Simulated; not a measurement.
# A convergence test on CaTiO3 (Perovskite): k mesh of the hybrid

Wanted: the cheapest k mesh of the hybrid that holds the HSE06 gap of CaTiO3 (Perovskite).

Program: the unnamed code. Level of theory: DFT, HSE06, plane waves, PAW. Results are calculated unless marked as measured.

### Step 1. Starting point

Symmetry: Pnma, No. 62, orthorhombic system. Conventional cell: a = 5.440 Å, b = 7.639 Å, c = 5.380 Å, α = 90.00°, β = 90.00°, γ = 90.00°. Nearest to Ca lie 10 O at 2.36 to 3.05 Å. Nearest to Ti lie 6 O at 1.95 to 1.96 Å. Nearest to O lie 2 Ti at 1.95 Å and 4 Ca at 2.36 to 3.05 Å. O has 2 Ti at 1.96 Å and 3 Ca at 2.38 to 2.66 Å nearest. Farther neighbours and most contacts between anions are not listed.

The cell and positions come from the Crystallography Open Database and are kept as given unless a step says otherwise. The default PAW set here is soft_2. Its files were made with PBE.

### Step 2. k mesh of the hybrid: 2×2×2

input.yaml reads:

```yaml
crystal:
  lattice:
    - [5.44, 0.0, 0.0]
    - [0.0, 7.639, 0.0]
    - [0.0, 0.0, 5.38]
  atoms:
    - { symbol: Ca, position: [0.0356, 0.25, 0.00648] }
    - { symbol: Ca, position: [0.9644, 0.75, 0.99352] }
    - { symbol: Ca, position: [0.4644, 0.75, 0.50648] }
    - { symbol: Ca, position: [0.5356, 0.25, 0.49352] }
    - { symbol: Ti, position: [0.5, 0.0, 0.0] }
    - { symbol: Ti, position: [0.5, 0.5, 0.0] }
    - { symbol: Ti, position: [0.0, 0.0, 0.5] }
    - { symbol: Ti, position: [0.0, 0.5, 0.5] }
    - { symbol: O, position: [0.9839, 0.25, 0.5711] }
    - { symbol: O, position: [0.0161, 0.75, 0.4289] }
    - { symbol: O, position: [0.5161, 0.75, 0.0711] }
    - { symbol: O, position: [0.4839, 0.25, 0.9289] }
    - { symbol: O, position: [0.2888, 0.0373, 0.2897] }
    - { symbol: O, position: [0.7112, 0.5373, 0.7103] }
    - { symbol: O, position: [0.2112, 0.9627, 0.7897] }
    - { symbol: O, position: [0.7888, 0.4627, 0.2103] }
    - { symbol: O, position: [0.7112, 0.9627, 0.7103] }
    - { symbol: O, position: [0.2888, 0.4627, 0.2897] }
    - { symbol: O, position: [0.7888, 0.0373, 0.2103] }
    - { symbol: O, position: [0.2112, 0.5373, 0.7897] }
kpoints:
  mp_grid: { grid: [2, 2, 2] }
  band_path:
    path:
      - [0.0, 0.0, 0.0]
      - [0.5, 0.0, 0.0]
      - [0.5, 0.5, 0.0]
      - [0.0, 0.5, 0.0]
      - [0.0, 0.0, 0.5]
      - [0.5, 0.0, 0.5]
      - [0.5, 0.5, 0.5]
      - [0.0, 0.5, 0.5]
    npoints: 1
hamiltonian:
  xc: hse06
scf:
  occupations: { method: fixed }
  n_extra_bands: 10
output:
  eigenvalues: true
```

Command:

```sh
$ dft run input.yaml --threads 24 --pin off --max-ram 82944MiB --backend cuda --events-out ev --progress --plain --runs-dir out --devices 1 --max-vram 78GiB
```

Numbers of over 12 decimals in the logs are rounded to 6 here.

Output:

```text
scf.n_extra_bands = 10 over 80 filled bands (N_el = 160.0): the run solves 90 bands
exact exchange: scf.exx.singularity resolves to wigner_seitz, which cuts the screened interaction at the faces of the exchange supercell's Wigner-Seitz cell, so that each pair interacts once, at the shortest of its separations (the periodic images that this leaves out come, for a point-like exchange hole, to about 0.002 eV on a filled level). The cut falls within the interaction's reach, and what an exchange supercel [...]
GPUs: using 1 of 1 available (devices: 1).
Engine: dft, aarch64-unknown-linux-gnu
Pseudopotentials: kind: paw
Pseudopotential: Ca, paw, valence charge 10, recommended cutoff 420 eV (normal), Ca.paw
Pseudopotential: Ti, paw, valence charge 12, recommended cutoff 420 eV (normal), Ti.paw
Pseudopotential: O, paw, valence charge 6, recommended cutoff 420 eV (normal), O.paw
Functional definition: HSE06
  parameter a = 0.25
  parameter omega = 0.11/bohr
  exchange = pbe_x - a*pbe_x_sr(omega) + a*exact_x_sr(omega)
  correlation = pbe_c
davidson cushion auto → on  (no smearing: the cushion is to keep the highest requested band from converging to the state above it; pin scf.eigensolver.cushion to override)
[...]
Crystal: 20 atoms, lattice volume = 223.572 Å³
Basis set: ecut = 420 eV, 4351 PW (Γ)
Bands: 90, of which v1, the nominal top of the filled ones, is band 80 counted from 1 (79 counted from 0)
Symmetry: 8 space group operations
Space group: Pnma (ITA 62), of the structure as read, at distance tolerance 6.1e-5 Å
k-points: 8
Non-local potential: Ca, projectors of the file, l = 0: 3, l = 1: 2, l = 2: 2
Non-local potential: Ti, projectors of the file, l = 0: 3, l = 1: 2, l = 2: 3, l = 3: 1
Non-local potential: O, projectors of the file, l = 0: 2, l = 1: 2, l = 2: 1
PAW form: soft (Blöchl's): semilocal exchange-correlation on the pseudo side does not see the compensation charge
PAW frozen core: Ca, regenerated for the run's functional, and the local potential with it (the file was generated under x = pbe(κ = 0.804, μ = 0.219515), c = pbe(β = 0.066725))
PAW frozen core: Ti, regenerated for the run's functional, and the local potential with it (the file was generated under x = pbe(κ = 0.804, μ = 0.219515), c = pbe(β = 0.066725))
PAW frozen core: O, regenerated for the run's functional, and the local potential with it (the file was generated under x = pbe(κ = 0.804, μ = 0.219515), c = pbe(β = 0.066725))
PAW one-centre angular grid: Ca, 110 points (default); XC on 64 Gauss nodes
PAW one-centre angular grid: Ti, 590 points (default); XC on 64 Gauss nodes
PAW one-centre angular grid: O, 110 points (default); XC on 96 Gauss nodes
Initial density: superposition of atomic densities (neutral atoms: chi_scale 0, normalization atom), corrected by the library's trained network
Initial wavefunctions: pseudopotential atomic-orbital guess
[...]
Functional: x = pbe(κ = 0.804, μ = 0.219515), c = pbe(β = 0.066725), warm-up for x = pbe(κ = 0.804, μ = 0.219515) + 0.25 (exact − pbe) at short range (hse, ω = 0.207870 Å⁻¹), c = pbe(β = 0.066725); HSE06 as pw.x's `hse` composes it (authors' and Libxc's form: `xc: wpbeh`)
[...]
hybrid outer 1: dexx = +1.591e-1 eV, tail = 6.67e-4 eV
[...]
SCF 3 converged in 5 iterations: F = -24108.064078 eV  dr2 = 4.39e-8
[...]
hybrid outer 2: dexx = +1.372e-5 eV, tail = 2.07e-7 eV, Δε = 5.36e-3 eV (about 1.28e-4 eV left of the loop's levels)
[...]
hybrid SCF converged: 2 outer / 11 inner (+3 warm-up), last move |dexx| = 1.37e-5 eV, tail = 2.07e-7 eV
Stability not checked: this state was not tested for a lower state beside it, because the functional holds exact exchange (a hybrid, or Hartree-Fock), whose exchange loop this test does not read (fock_operator; see scf.lower_state_search)
Free energy (F): -24108.064078 eV
Frozen-core exchange: fock
Harris-Foulkes:  -24108.064078 eV  (|F-HF|=1.26e-8)
Internal energy: -24108.064078 eV  (E = F + TS)
E sigma→0 (E₀):  -24108.064078 eV
Fermi energy:    8.032759 eV
--- Per-component energies (eV) ---
  E_band       = -1426.834221
  E_kinetic    = 4332.876032
  E_local      = -9422.604568  (includes V_loc(G=0)·N_el)
  E_nonlocal   = 809.455397
  E_hartree    = 3430.867396
  E_xc         = -1477.783136
  E_vxc        = -1850.448170  (∫ρ·V_xc dr)
  E_exx        = -508.171303  (= α·E_x^exact, valence–valence)
  E_paw        = -9363.321926  (= ΣΔE_a)
  E_vpaw       = -1141.525139  (= ΣTr[D̂ρ^β])
  E_aug_tail   = 0.029911  (compensation charges beyond the density's cutoff)
  E_ewald      = -11907.795309
  E_core_change = -1.616572  (= ΣΔE_core)
  E_smearing   = -0.000000  (= −TS)
  E_closure    = -0.000000  (closes the sum)
  Σ components = -24108.064078   (vs F -24108.064078, Δ=0.00e0)
--- Band table (eV; the first three rows and the last of 8) ---
  k-point 0: bands = ["-52.3362", "-52.3343", "-52.3325", "-52.3306", "-32.3591", "-32.3514", "-32.3400", "-32.3318", "-27.0270", "-27.0245", "-27.0146", "-27.0091", "-27.0075", "-26.9999", "-26.9466", "-26.9365", "-26.9320", "-26.9305", "-26.9271", "-26.9191", "-12.5531", "-12.3125", "-12.2689", "-12.2065", "-12.2042", "-12.1155", "-11.9818", "-11.9704", "-11.9392", "-11.9357", "-11.9237", "-11.8792", "-10.7734", "- [...]
  k-point 1: bands = ["-52.3343", "-52.3343", "-52.3324", "-52.3324", "-32.3502", "-32.3502", "-32.3410", "-32.3410", "-27.0233", "-27.0233", "-26.9744", "-26.9744", "-26.9713", "-26.9713", "-26.9702", "-26.9702", "-26.9686", "-26.9686", "-26.9297", "-26.9297", "-12.3608", "-12.3608", "-12.3096", "-12.3096", "-12.1658", "-12.1658", "-12.0823", "-12.0823", "-12.0100", "-12.0100", "-11.9119", "-11.9119", "-9.9024", "-9 [...]
  k-point 2: bands = ["-52.3353", "-52.3353", "-52.3315", "-52.3315", "-32.3552", "-32.3552", "-32.3359", "-32.3359", "-27.0128", "-27.0128", "-27.0119", "-27.0119", "-26.9837", "-26.9837", "-26.9683", "-26.9683", "-26.9341", "-26.9341", "-26.9267", "-26.9267", "-12.3214", "-12.3214", "-12.2484", "-12.2484", "-12.2387", "-12.2387", "-11.9939", "-11.9939", "-11.9657", "-11.9657", "-11.9295", "-11.9295", "-10.2297", "- [...]
  k-point 7: bands = ["-52.3334", "-52.3334", "-52.3334", "-52.3334", "-32.3457", "-32.3457", "-32.3457", "-32.3457", "-27.0162", "-27.0162", "-27.0162", "-27.0162", "-26.9770", "-26.9770", "-26.9770", "-26.9770", "-26.9253", "-26.9253", "-26.9253", "-26.9253", "-12.4435", "-12.4435", "-12.4435", "-12.4435", "-12.0956", "-12.0956", "-12.0956", "-12.0956", "-11.9096", "-11.9096", "-11.9096", "-11.9096", "-9.7308", "-9 [...]
```

Run time: 9.2 s. Hardware: 1 × NVIDIA GB200 (shared by 2 runs) with 24 threads of Arm Neoverse V2, shared host; peak memory 1.6 GiB.

This step gave:

```yaml
gap: 3.900 eV
valence_top_at: Γ
conduction_bottom_at: Γ
least_direct_gap: 3.900 eV
exact_exchange_fraction: 0.25
```

The gap is direct, at Γ.

### Step 3. k mesh of the hybrid: 4×4×4

input.yaml, as its differences from that of step 2:

```diff
@@ -27,3 +27,3 @@
 kpoints:
-  mp_grid: { grid: [2, 2, 2] }
+  mp_grid: { grid: [4, 4, 4] }
   band_path:
```

Output:

```text
[...]
GPUs: using 1 of 1 available (devices: 1).
[...]
Crystal: 20 atoms, lattice volume = 223.572 Å³
Basis set: ecut = 420 eV, 4351 PW (Γ)
Bands: 90, of which v1, the nominal top of the filled ones, is band 80 counted from 1 (79 counted from 0)
[... 1 set-up line as in the run before ...]
[...]
k-points: 27 of 64
[...]
hybrid outer 1: dexx = +1.591e-1 eV, tail = 6.74e-4 eV
[...]
SCF 3 converged in 5 iterations: F = -24108.201733 eV  dr2 = 4.15e-8
[...]
Free energy (F): -24108.201734 eV
Frozen-core exchange: fock
[...]
Internal energy: -24108.201734 eV  (E = F + TS)
E sigma→0 (E₀):  -24108.201734 eV
Fermi energy:    8.030461 eV
[...]
--- Band table (eV; the first three rows and the last of 27) ---
[...]
```

Run time: 29 s. Hardware: 1 × NVIDIA GB200 (shared by 2 runs) with 24 threads; peak memory 2.6 GiB; 5 min of CPU time.

Numbers from this step:

```yaml
gap: 3.917 eV
valence_top_at: Γ
conduction_bottom_at: Γ
least_direct_gap: 3.917 eV
```

The gap is 3.917 eV, +0.018 eV from the run before at this level.

### Step 4. The series

Differences are against the last row; a negative gap means that bands overlap, and a run with a band path holds that path's time. Times are wall times on 1 × NVIDIA GB200 (shared by 2 runs) with 24 threads of Arm Neoverse V2, shared host, good to a factor of about two.

```
k mesh of the hybrid  gap (eV)  direct gap (eV)  gap error (eV)  energy error (meV/atom)  irreducible k   time
               2×2×2     3.900            3.900          −0.018                     +6.9              8  9.2 s
               4×4×4     3.917            3.917          +0.000                     +0.0             27   29 s
```

### Step 5. Outcome

```json
{"2×2×2": "3.900 eV", "4×4×4": "3.917 eV"}
```

**Reading.** The gap holds to 0.02 eV from 2×2×2 on, the cheapest setting tried. At 2×2×2 the gap is off by −0.018 eV and the energy by +7 meV/atom. The gap is read over the mesh and added points near the edges, so meshes differ mainly through the density and, for a hybrid, the exchange operator.

[Paths, hosts, dates, memory and timing lines, banners, echoed tables and standing remarks are left out of the program output.]

[Logs are printed without paths, hosts, clocks, repeated set-up lines and the standing remarks that a program may print on its own settings, such as how far it seeks lower states.]

[Runs of the session that timed out or met a known fault of the program may be left out.]

[Cells called generated may have been cut or substituted from an entry of the Crystallography Open Database or the Materials Project.]

[Hosts, paths, dates, database ids (printed as entryN), source tags and the programs' standing remarks are cut or masked in the printed files.]
